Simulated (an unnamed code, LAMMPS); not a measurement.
**How settings change the result for free surface of ionic liquid MMIM+ acetate at 300 K (92 atoms)**

Aim: see how far forces, energy and gap of free surface of ionic liquid MMIM+ acetate at 300 K (92 atoms) move when the settings change, and what each change costs. A setting counts as converged where the r.m.s. difference of forces stays under 1 % of the r.m.s. force.

Main program and level: unnamed code; Kohn-Sham DFT, PBE+D3(BJ), PAW (set soft_2), plane waves.

Report form: the programs' logs are mostly left out.

## (1) Starting point

The cell holds 92 atoms: 28 C, 8 N, 48 H and 8 O. Cell: a = 8.899 Å, b = 8.899 Å, c = 23.654 Å, α = 90.0°, β = 90.0°, γ = 90.0°. 4 MMIM+, 4 acetate placed at random, at 1.12 g/cm³, as a film with 12 Å of vacuum; overlaps pushed apart, then 10 ps at 340 K with MMFF94 bonds, angles, torsions, charges and radii (Halgren, J. Comput. Chem. 17, 490 (1996)) in harmonic and 12-6 forms; charges of ions scaled by 0.8. Snapshot after 30 ps at 300 K and fixed volume. Vacuum lies along c.

Before any run, some limits are plain. The network of contacts between molecules at the start is that of the classical potential that made the cell, and needn't be the one that DFT or experiment would give. Beside vacuum, support functions can miss their usual error bounds without a warning. The Brillouin zone is sampled at Γ only, in a cell whose shortest periodic width is 9 Å.

## (2) Making the structure

A classical potential makes the cell, at a small fraction of what the same run would cost in DFT.

This step: classical MD, MMFF94 bonds, angles, torsions, charges and radii (Halgren, J. Comput. Chem. 17, 490 (1996)) in harmonic and 12-6 forms; charges of ions scaled by 0.8 (LAMMPS 22 Jul 2025 - Update 4).

The input, in.lmp:

```
# free surface of ionic liquid MMIM+ acetate
units real
atom_style full
boundary p p p
bond_style harmonic
angle_style harmonic
dihedral_style opls
improper_style harmonic
special_bonds lj 0 0 0.5 coul 0 0 0.75
read_data data.lmp
neigh_modify delay 0 every 1 check yes one 4000
comm_modify cutoff 12.0
timestep 0.5
thermo_style custom step time temp pe press density
thermo_modify norm yes
# push overlapping molecules apart
pair_style soft 2.6
pair_coeff * * 0.0
variable a equal ramp(1,60)
fix ad all adapt 1 pair soft a * * v_a
velocity all create 340 668474 mom yes dist gaussian
fix lim all nve/limit 0.03
fix lan all langevin 340 340 50 668475 zero yes
thermo 1000
run 3000 post no
unfix ad
pair_style lj/cut/coul/long 8.0
pair_modify mix arithmetic
pair_coeff 1 1 0.0678 3.3680   # C
pair_coeff 2 2 0.0721 3.1460   # N
pair_coeff 3 3 0.0678 3.5860   # C
pair_coeff 4 4 0.0678 3.3270   # C
pair_coeff 5 5 0.0216 2.5400   # H
pair_coeff 6 6 0.0678 3.4070   # C
# [... 19 lines left out ...]
compute msd all msd com yes
thermo 7500
fix md all nvt temp 300 300 100
run 30000 post no
print "== T300: mean square displacement over the hold $(c_msd[4]:%.2f) A^2"
unfix md
uncompute msd
write_dump all custom T300.dump id type xs ys zs modify sort id
```

Launch:

```console
$ lmp -in in.lmp -log none -nocite
```

The input also reads data.lmp (atoms, bonds and types; not printed here).

## (3) Plane-wave single point

This run is the reference for what follows, at a cutoff of 420 eV.

The input, input.yaml:

```yaml
crystal:
  lattice:
    - [8.89919, 0.0, 0.0]
    - [0.0, 8.89919, 0.0]
    - [0.0, 0.0, 23.65416]
  atoms:
    - { symbol: C, position: [0.45405, 0.80404, 0.63718] }
    - { symbol: "N", position: [0.54412, 0.927, 0.66149] }
    - { symbol: C, position: [0.48564, 0.04779, 0.68575] }
    - { symbol: C, position: [0.60219, 0.12896, 0.70967] }
    - { symbol: "N", position: [0.72796, 0.04379, 0.70411] }
    - { symbol: C, position: [0.87281, 0.08839, 0.72253] }
    - { symbol: C, position: [0.69186, 0.91586, 0.67475] }
    - { symbol: H, position: [0.36753, 0.83461, 0.60866] }
    - { symbol: H, position: [0.52762, 0.7369, 0.61454] }
    - { symbol: H, position: [0.41123, 0.73806, 0.67165] }
    - { symbol: H, position: [0.37497, 0.07614, 0.6738] }
    - { symbol: H, position: [0.60984, 0.23208, 0.73367] }
    - { symbol: H, position: [0.88208, 0.20438, 0.73722] }
    - { symbol: H, position: [0.91191, 0.00389, 0.75283] }
    - { symbol: H, position: [0.94795, 0.06881, 0.68454] }
    - { symbol: H, position: [0.76836, 0.82744, 0.66472] }
    - { symbol: C, position: [0.05844, 0.43571, 0.3631] }
    - { symbol: "N", position: [0.92411, 0.50873, 0.38384] }
    - { symbol: C, position: [0.793, 0.43675, 0.4046] }
    - { symbol: C, position: [0.69296, 0.54545, 0.4175] }
    - { symbol: "N", position: [0.76782, 0.68072, 0.41431] }
    - { symbol: C, position: [0.70805, 0.83119, 0.42512] }
    - { symbol: C, position: [0.90382, 0.65361, 0.39175] }
    - { symbol: H, position: [0.05193, 0.31848, 0.37799] }
    - { symbol: H, position: [0.06481, 0.43876, 0.31574] }
    - { symbol: H, position: [0.15778, 0.49251, 0.379] }
    - { symbol: H, position: [0.78311, 0.30952, 0.40938] }
    - { symbol: H, position: [0.57529, 0.5514, 0.42669] }
    - { symbol: H, position: [0.77206, 0.88065, 0.45594] }
    - { symbol: H, position: [0.71492, 0.89362, 0.38666] }
    - { symbol: H, position: [0.58932, 0.82526, 0.44176] }
    - { symbol: H, position: [0.99202, 0.73351, 0.39012] }
    - { symbol: C, position: [0.08924, 0.43045, 0.6242] }
    - { symbol: "N", position: [0.94339, 0.3874, 0.60591] }
    - { symbol: C, position: [0.81304, 0.45421, 0.62308] }
    - { symbol: C, position: [0.69822, 0.37636, 0.59849] }
    - { symbol: "N", position: [0.76482, 0.25815, 0.57103] }
    - { symbol: C, position: [0.6806, 0.13844, 0.54774] }
    - { symbol: C, position: [0.91419, 0.26176, 0.57756] }
    - { symbol: H, position: [0.10653, 0.39824, 0.67049] }
    - { symbol: H, position: [0.18215, 0.37644, 0.59502] }
    - { symbol: H, position: [0.1099, 0.55256, 0.62114] }
    - { symbol: H, position: [0.81656, 0.56112, 0.64312] }
    - { symbol: H, position: [0.57568, 0.37982, 0.5953] }
    - { symbol: H, position: [0.63484, 0.1745, 0.5085] }
    - { symbol: H, position: [0.7639, 0.05957, 0.54162] }
    - { symbol: H, position: [0.58496, 0.10065, 0.57667] }
    - { symbol: H, position: [0.99448, 0.17718, 0.56717] }
    - { symbol: C, position: [0.70552, 0.12251, 0.19782] }
    - { symbol: "N", position: [0.65594, 0.00023, 0.23338] }
    - { symbol: C, position: [0.57646, 0.02077, 0.28499] }
    - { symbol: C, position: [0.53524, 0.87895, 0.30084] }
    - { symbol: "N", position: [0.60234, 0.78418, 0.26351] }
    - { symbol: C, position: [0.61308, 0.62857, 0.2707] }
    - { symbol: C, position: [0.67835, 0.8563, 0.22448] }
    - { symbol: H, position: [0.71393, 0.07679, 0.15356] }
    - { symbol: H, position: [0.61672, 0.20828, 0.20163] }
    - { symbol: H, position: [0.81168, 0.14964, 0.21166] }
    - { symbol: H, position: [0.54532, 0.13151, 0.29649] }
    - { symbol: H, position: [0.45612, 0.83456, 0.33318] }
    - { symbol: H, position: [0.70573, 0.59708, 0.29898] }
    - { symbol: H, position: [0.51003, 0.58622, 0.28726] }
    - { symbol: H, position: [0.62425, 0.57771, 0.22792] }
    - { symbol: H, position: [0.75592, 0.80519, 0.19531] }
    - { symbol: C, position: [0.20124, 0.6399, 0.23423] }
    - { symbol: C, position: [0.02862, 0.65076, 0.24645] }
    - { symbol: O, position: [0.99287, 0.75135, 0.28107] }
    - { symbol: O, position: [0.94189, 0.56911, 0.21692] }
    - { symbol: H, position: [0.24887, 0.73602, 0.21283] }
    - { symbol: H, position: [0.26092, 0.62953, 0.27288] }
    - { symbol: H, position: [0.2272, 0.5442, 0.20821] }
    - { symbol: C, position: [0.0685, 0.75475, 0.52814] }
    - { symbol: C, position: [0.93941, 0.80756, 0.56704] }
    - { symbol: O, position: [0.80419, 0.77729, 0.55508] }
    - { symbol: O, position: [0.97982, 0.89342, 0.60754] }
    - { symbol: H, position: [0.0328, 0.63733, 0.51313] }
    - { symbol: H, position: [0.08253, 0.84196, 0.49448] }
    - { symbol: H, position: [0.16668, 0.7394, 0.55677] }
    [... 8 atom lines left out ...]
    - { symbol: C, position: [0.45653, 0.47086, 0.72382] }
    - { symbol: O, position: [0.37188, 0.37247, 0.70176] }
    - { symbol: O, position: [0.58423, 0.51449, 0.7079] }
    - { symbol: H, position: [0.42194, 0.41668, 0.80722] }
    - { symbol: H, position: [0.5048, 0.5961, 0.79671] }
    - { symbol: H, position: [0.30788, 0.57364, 0.78863] }
kpoints:
  mp_grid: { grid: [1, 1, 1] }
hamiltonian:
  xc: pbe
  dispersion: d3bj
scf:
  occupations: { method: gaussian, width: 0.025 }
output:
  forces: true
  populations: true
  dos:
    method: { smearing: { sigma: 0.08 } }
    de: 0.1
    projected: { site_lists: { C: [C], H: [H], "N": ["N"], O: [O] } }
  eigenvalues: true
  write_density: true
  write_potential: true
  volumetric_format: npy
  elf: true
```

Launch:

```console
$ dft run input.yaml --threads 4 --pin off --max-ram 8192MiB --backend cpu --events-out ev --progress --plain --runs-dir out
```

The job ended after 27 s (4 threads of Arm Neoverse N1, shared host; peak memory 1.6 GiB; 1.7 min of CPU time).

The program notes that the exchange-correlation potential is rough where the density is thin.

Numbers from this run:

```yaml
free_energy: -15402.0158 eV
free_energy_per_atom: -167.4132 eV/atom
scf_cycles: 10
r_m_s_force_component: 0.8403 eV/Å
longest_force: 2.988 eV/Å
fermi_energy: -0.4556 eV
spacing_of_highest_filled_and_lowest_empty_level: 2.296 eV
spilling_of_the_projection: 0.01536
```

The r.m.s. force component of 0.84 eV/Å sets the scale for the differences below.

## (4) Own harder PAW set (930 eV)

Another set of potentials is tried, to see how much of the result hangs on them. Both sets freeze the same number of core electrons. Besides, the cutoff goes from 420 to 930 eV.

This step: Kohn-Sham DFT, PBE+D3(BJ), PAW (dft set), plane waves (unnamed code).

input.yaml, the sections that differ from step 3:

```yaml
hamiltonian:
  xc: pbe
  dispersion: d3bj
  pseudopotentials: { kind: paw, source: dft }
output:
  forces: true
  populations: intrinsic
  dos:
    method: { smearing: { sigma: 0.08 } }
    de: 0.1
    projected: { site_lists: { C: [C], H: [H], "N": ["N"], O: [O] } }
  eigenvalues: true
# crystal, kpoints, scf: as in step 3
```

It took 1.8 min on 4 threads; peak memory 5.4 GiB; 7.1 min of CPU time.

Keys that differ from the reference: hamiltonian.pseudopotentials.kind = "paw" and hamiltonian.pseudopotentials.source = "dft".

Forces differ from the reference by 8.7 meV/Å r.m.s., 1.0 % of their size. It took 1.8 min and 12 cycles; the reference's time can't be set against it, since the two runs asked for unlike analyses.

## (5) Support functions high

The cell is solved in localised support functions.

This step: Kohn-Sham DFT, PBE+D3(BJ), PAW (set soft_2), localised support functions (high) (unnamed code).

input.yaml, the sections that differ from step 4:

```yaml
hamiltonian:
  xc: pbe
  dispersion: d3bj
scf:
  occupations: { method: gaussian, width: 0.025 }
  eigensolver: { kind: { support_functions: { accuracy: high } } }
  mixing: { beta: 0.2 }
  max_iter: 150
output:
  forces: true
  populations: true
  dos:
    method: { smearing: { sigma: 0.1 } }
    de: 0.1
    projected: { site_lists: { C: [C], H: [H], "N": ["N"], O: [O] } }
  eigenvalues: true
# crystal, kpoints: as in step 4
```

Elapsed: 11 s, on 4 threads; peak memory 0.72 GiB.

The run ended with an error.

The program's message: “Error: memory limit exceeded: the `scf loop` phase needs 10.25 GiB against the run's memory maximum of 8.00 GiB; largest carriers: support functions 6.78 GiB, kept support functions 1.12 GiB, density …”

The refusal is over memory: the job needs 10.25 GiB where 8.00 GiB were allowed.

## (6) Support functions high

After the refusal for memory the run is tried again with basis.xc_grid typed, in the hope of saving memory. Against the reference, the basis becomes support functions and the exchange-correlation grid changes.

input.yaml, as its differences from that of step 5:

```diff
@@ -25 +25,3 @@
   eigenvalues: true
+basis:
+  xc_grid: 1
```

It took 11 s on 4 threads; peak memory 0.68 GiB.

The run ended with an error.

The program's message: “Error: memory limit exceeded: the `scf loop` phase needs 10.20 GiB against the run's memory maximum of 8.00 GiB; largest carriers: support functions 6.78 GiB, kept support functions 1.12 GiB, density …”

The refusal is over memory: the job needs 10.20 GiB where 8.00 GiB were allowed.

## (7) Accuracy high

The program's preset is set to high. The cutoff stays at 420 eV, so this doesn't test the plane-wave basis.

This step: Kohn-Sham DFT, PBE+D3(BJ), PAW (set soft_2), plane waves (unnamed code).

input.yaml, the sections that differ from step 6:

```yaml
scf:
  occupations: { method: gaussian, width: 0.025 }
output:
  forces: true
  populations: true
  dos:
    method: { smearing: { sigma: 0.08 } }
    de: 0.1
    projected: { site_lists: { C: [C], H: [H], "N": ["N"], O: [O] } }
  eigenvalues: true
accuracy: high
# crystal, kpoints, hamiltonian: as in step 6
# basis: removed
```

Run time: 26 s. Hardware: 4 threads; peak memory 1.8 GiB.

Forces differ from the reference by 0.001 meV/Å r.m.s., 1.0e-4 % of their size. The change had no effect here: energy, forces and cycles are those of the reference.

## (8) Functional LDA (no dispersion)

LDA has no gradient correction and tends to overbind. Besides, the dispersion term is dropped.

This step: Kohn-Sham DFT, LDA, PAW (set soft_2), plane waves (unnamed code).

input.yaml, the sections that differ from step 7:

```yaml
hamiltonian:
  xc: lda
output:
  forces: true
  populations: intrinsic
  dos:
    method: { smearing: { sigma: 0.15 } }
    de: 0.1
    projected: { site_lists: { C: [C], H: [H], "N": ["N"], O: [O] } }
  eigenvalues: true
# crystal, kpoints, scf: as in step 7
# accuracy: removed
```

Elapsed: 24 s, on 4 threads; peak memory 1.4 GiB.

Keys that differ from the reference: hamiltonian.dispersion removed and hamiltonian.xc = "lda".

Forces differ from the reference by 297 meV/Å r.m.s., 35 % of their size; the gap by +0.084 eV.

## (9) Isolated slab (cell lengthened by the program)

Periodic images along the normal couple through the vacuum; this run cuts them off.

This step: Kohn-Sham DFT, PBE+D3(BJ), PAW (set soft_2), plane waves (unnamed code).

input.yaml, as its differences from that of step 8:

```diff
@@ -7,2 +7,3 @@
     [... the 92 atom lines of step 3 ...]
+  periodic: [true, true, false]
 kpoints:
@@ -10,3 +11,4 @@
 hamiltonian:
-  xc: lda
+  xc: pbe
+  dispersion: d3bj
 scf:
@@ -15,3 +17,3 @@
   forces: true
-  populations: intrinsic
+  populations: true
   dos:
@@ -21 +23,4 @@
   eigenvalues: true
+  write_density: true
+  write_potential: true
+  volumetric_format: npy
```

Run time: 67 s. Hardware: 4 threads; peak memory 3.3 GiB; 4.3 min of CPU time.

The program notes that it set the height of the cell itself.

Forces differ from the reference by 7.3 meV/Å r.m.s., 0.86 % of their size; the energy by +0.21 meV/atom and the gap by -0.21 eV. It took 67 s and 10 cycles; the reference's time can't be set against it, since the two runs asked for unlike analyses.

Numbers from this run:

* free energy: -15401.9964 eV
* free energy per atom: -167.4130 eV/atom
* SCF cycles: 10
* r.m.s. force component: 0.8404 eV/Å
* longest force: 2.989 eV/Å
* Fermi energy: -3.144 eV
* gap (highest filled to lowest empty level): 2.088 eV
* potential 4.5 Å over the upper face: 3.483 eV
* potential 4.5 Å under the lower face: 2.806 eV
* spilling of the projection: 0.01536

Length of the force by element:

| element | coordination | atoms | mean length of the force (eV/Å) | spread | least | most |
| --- | --- | --- | --- | --- | --- | --- |
| C | all | 28 | 1.65 | 0.759 | 0.410 | 2.99 |
| H | all | 48 | 1.08 | 0.622 | 0.316 | 2.79 |
| N | all | 8 | 1.50 | 0.705 | 0.444 | 2.63 |
| O | all | 8 | 0.845 | 0.374 | 0.245 | 1.29 |

Löwdin charges by element (they lack the spilled electrons, 0.041 e an atom on average):

| element | coordination | atoms | mean charge (e) | spread | least | most |
| --- | --- | --- | --- | --- | --- | --- |
| C | all | 28 | -0.102 | 0.332 | -0.562 | 0.570 |
| H | all | 48 | 0.226 | 0.0262 | 0.165 | 0.269 |
| N | all | 8 | 0.0626 | 0.009 | 0.0501 | 0.0797 |
| O | all | 8 | -0.583 | 0.0092 | -0.595 | -0.566 |

Density of states as counts of states in windows of 1 eV (from the Fermi level), total and the larger projections:

| from (eV) | to (eV) | total | C p | H s | O p | N p | C s |
| --- | --- | --- | --- | --- | --- | --- | --- |
| -14 | -13 | 8.8 | 2.2 | 1.6 | 0.0 | 2.0 | 2.5 |
| -13 | -12 | 8.6 | 3.3 | 1.4 | 0.0 | 1.5 | 1.8 |
| -12 | -11 | 4.6 | 1.9 | 1.1 | 0.0 | 0.5 | 0.9 |
| -11 | -10 | 7.9 | 3.5 | 1.7 | 0.0 | 1.6 | 0.8 |
| -10 | -9 | 12.7 | 6.0 | 2.0 | 0.0 | 4.0 | 0.4 |
| -9 | -8 | 36.2 | 17.3 | 7.5 | 1.6 | 6.2 | 1.8 |
| -8 | -7 | 16.9 | 9.5 | 4.3 | 1.0 | 1.0 | 0.3 |
| -7 | -6 | 34.1 | 17.6 | 7.6 | 5.7 | 1.1 | 0.1 |
| -6 | -5 | 10.6 | 3.4 | 1.5 | 4.8 | 0.2 | 0.0 |
| -5 | -4 | 16.2 | 5.9 | 2.5 | 3.2 | 4.4 | 0.0 |
| -4 | -3 | 6.8 | 6.2 | 0.1 | 0.2 | 0.4 | 0.0 |
| -3 | -2 | 5.5 | 0.2 | 0.0 | 5.2 | 0.0 | 0.0 |
| -2 | -1 | 17.3 | 1.4 | 0.2 | 15.1 | 0.0 | 0.3 |
| -1 | 0 | 1.3 | 0.1 | 0.0 | 1.2 | 0.0 | 0.0 |
| 0 | 1 | 0.5 | 0.3 | 0.0 | 0.0 | 0.2 | 0.0 |
| 1 | 2 | 12.9 | 6.6 | 1.5 | 0.1 | 2.8 | 0.4 |
| 2 | 3 | 12.8 | 3.8 | 2.3 | 0.1 | 0.7 | 0.8 |
| 3 | 4 | 29.8 | 4.5 | 5.2 | 1.3 | 0.3 | 1.5 |
| 4 | 5 | 42.0 | 5.9 | 6.4 | 1.4 | 0.6 | 1.7 |

Between -25 and -14 eV lie 60 more states.

The levels nearest the highest filled one (over half full), pooled over k-points and spins:

| level less the highest filled one (eV) | occupation |
| --- | --- |
| -0.484 | 2 |
| -0.460 | 2 |
| -0.287 | 2 |
| -0.123 | 2 |
| -0.115 | 2 |
| 0 | 2 |
| 2.09 | 0 |
| 2.31 | 0 |
| 2.40 | 0 |
| 2.48 | 0 |
| 2.66 | 0 |
| 2.86 | 0 |

Planar average of the electrostatic potential energy along the normal, with the Fermi level as zero, after a running mean with a triangular window 4 Å wide at its base:

| height (Å) | potential energy (eV) |
| --- | --- |
| 0.0 | 2.81 |
| 1.6 | 2.80 |
| 3.1 | 2.48 |
| 4.7 | 0.14 |
| 6.3 | -0.99 |
| 7.7 | 0.37 |
| 9.3 | -1.38 |
| 10.9 | -0.02 |
| 12.4 | 0.02 |
| 14.0 | -1.85 |
| 15.6 | -1.48 |
| 17.2 | -0.16 |
| 18.7 | 2.13 |
| 20.3 | 3.27 |
| 21.9 | 3.48 |
| 23.3 | 3.48 |
| 25.0 | 3.48 |
| 26.6 | 3.48 |
| 28.0 | 3.48 |
| 29.6 | 3.48 |
| 31.2 | 3.48 |
| 32.7 | 3.48 |
| 34.3 | 3.48 |
| 35.9 | 3.48 |
| 37.4 | 3.44 |
| 39.0 | 3.08 |
| 40.6 | 2.82 |
| 42.2 | 2.81 |
| 43.6 | 2.81 |
| 45.2 | 2.81 |
| 46.8 | 2.81 |
| 48.3 | 2.81 |
| 49.9 | 2.81 |
| 51.5 | 2.81 |
| 53.0 | 2.81 |
| 54.6 | 2.81 |

## (10) Support functions medium

The cell is solved in localised support functions. Besides, the program derives a nominal cutoff of 464 eV for this run, against the reference's 420.

This step: Kohn-Sham DFT, PBE+D3(BJ), PAW (set soft_2), localised support functions (medium) (unnamed code).

input.yaml, as its differences from that of step 9:

```diff
@@ -7,3 +7,2 @@
     [... the 92 atom lines of step 3 ...]
-  periodic: [true, true, false]
 kpoints:
@@ -15,2 +14,5 @@
   occupations: { method: gaussian, width: 0.025 }
+  eigensolver: { kind: { support_functions: { accuracy: medium } } }
+  mixing: { beta: 0.2 }
+  max_iter: 150
 output:
@@ -23,4 +25 @@
   eigenvalues: true
-  write_density: true
-  write_potential: true
-  volumetric_format: npy
```

Elapsed: 4.1 min, on 4 threads; peak memory 4.5 GiB.

The program notes that the band table was not solved further than the SCF left it and it switched symmetry off.

Keys that differ from the reference: support_functions.accuracy = "medium", scf.max_iter = 150 and scf.mixing.beta = 0.2.

Forces differ from the reference by 5.4 meV/Å r.m.s., 0.64 % of their size, within a tolerance of 1 %; the energy by -3.9 meV/atom. It took 4.1 min and 17 cycles; the reference's time can't be set against it, since the two runs asked for unlike analyses.

[end of part 1 of 2]

[Logs are printed without paths, hosts, clocks, repeated set-up lines and the standing remarks that a program may print on its own settings, such as how far it seeks lower states.]

[Hosts, paths, dates, database ids (printed as entryN), source tags and the programs' standing remarks are cut or masked in the printed files.]

[The MMFF94 radii named for the starting cell were scaled by 0.96; in molecules described by MMFF94, hydrogen bound to N, O or S took a small fixed 12-6 site in their place.]
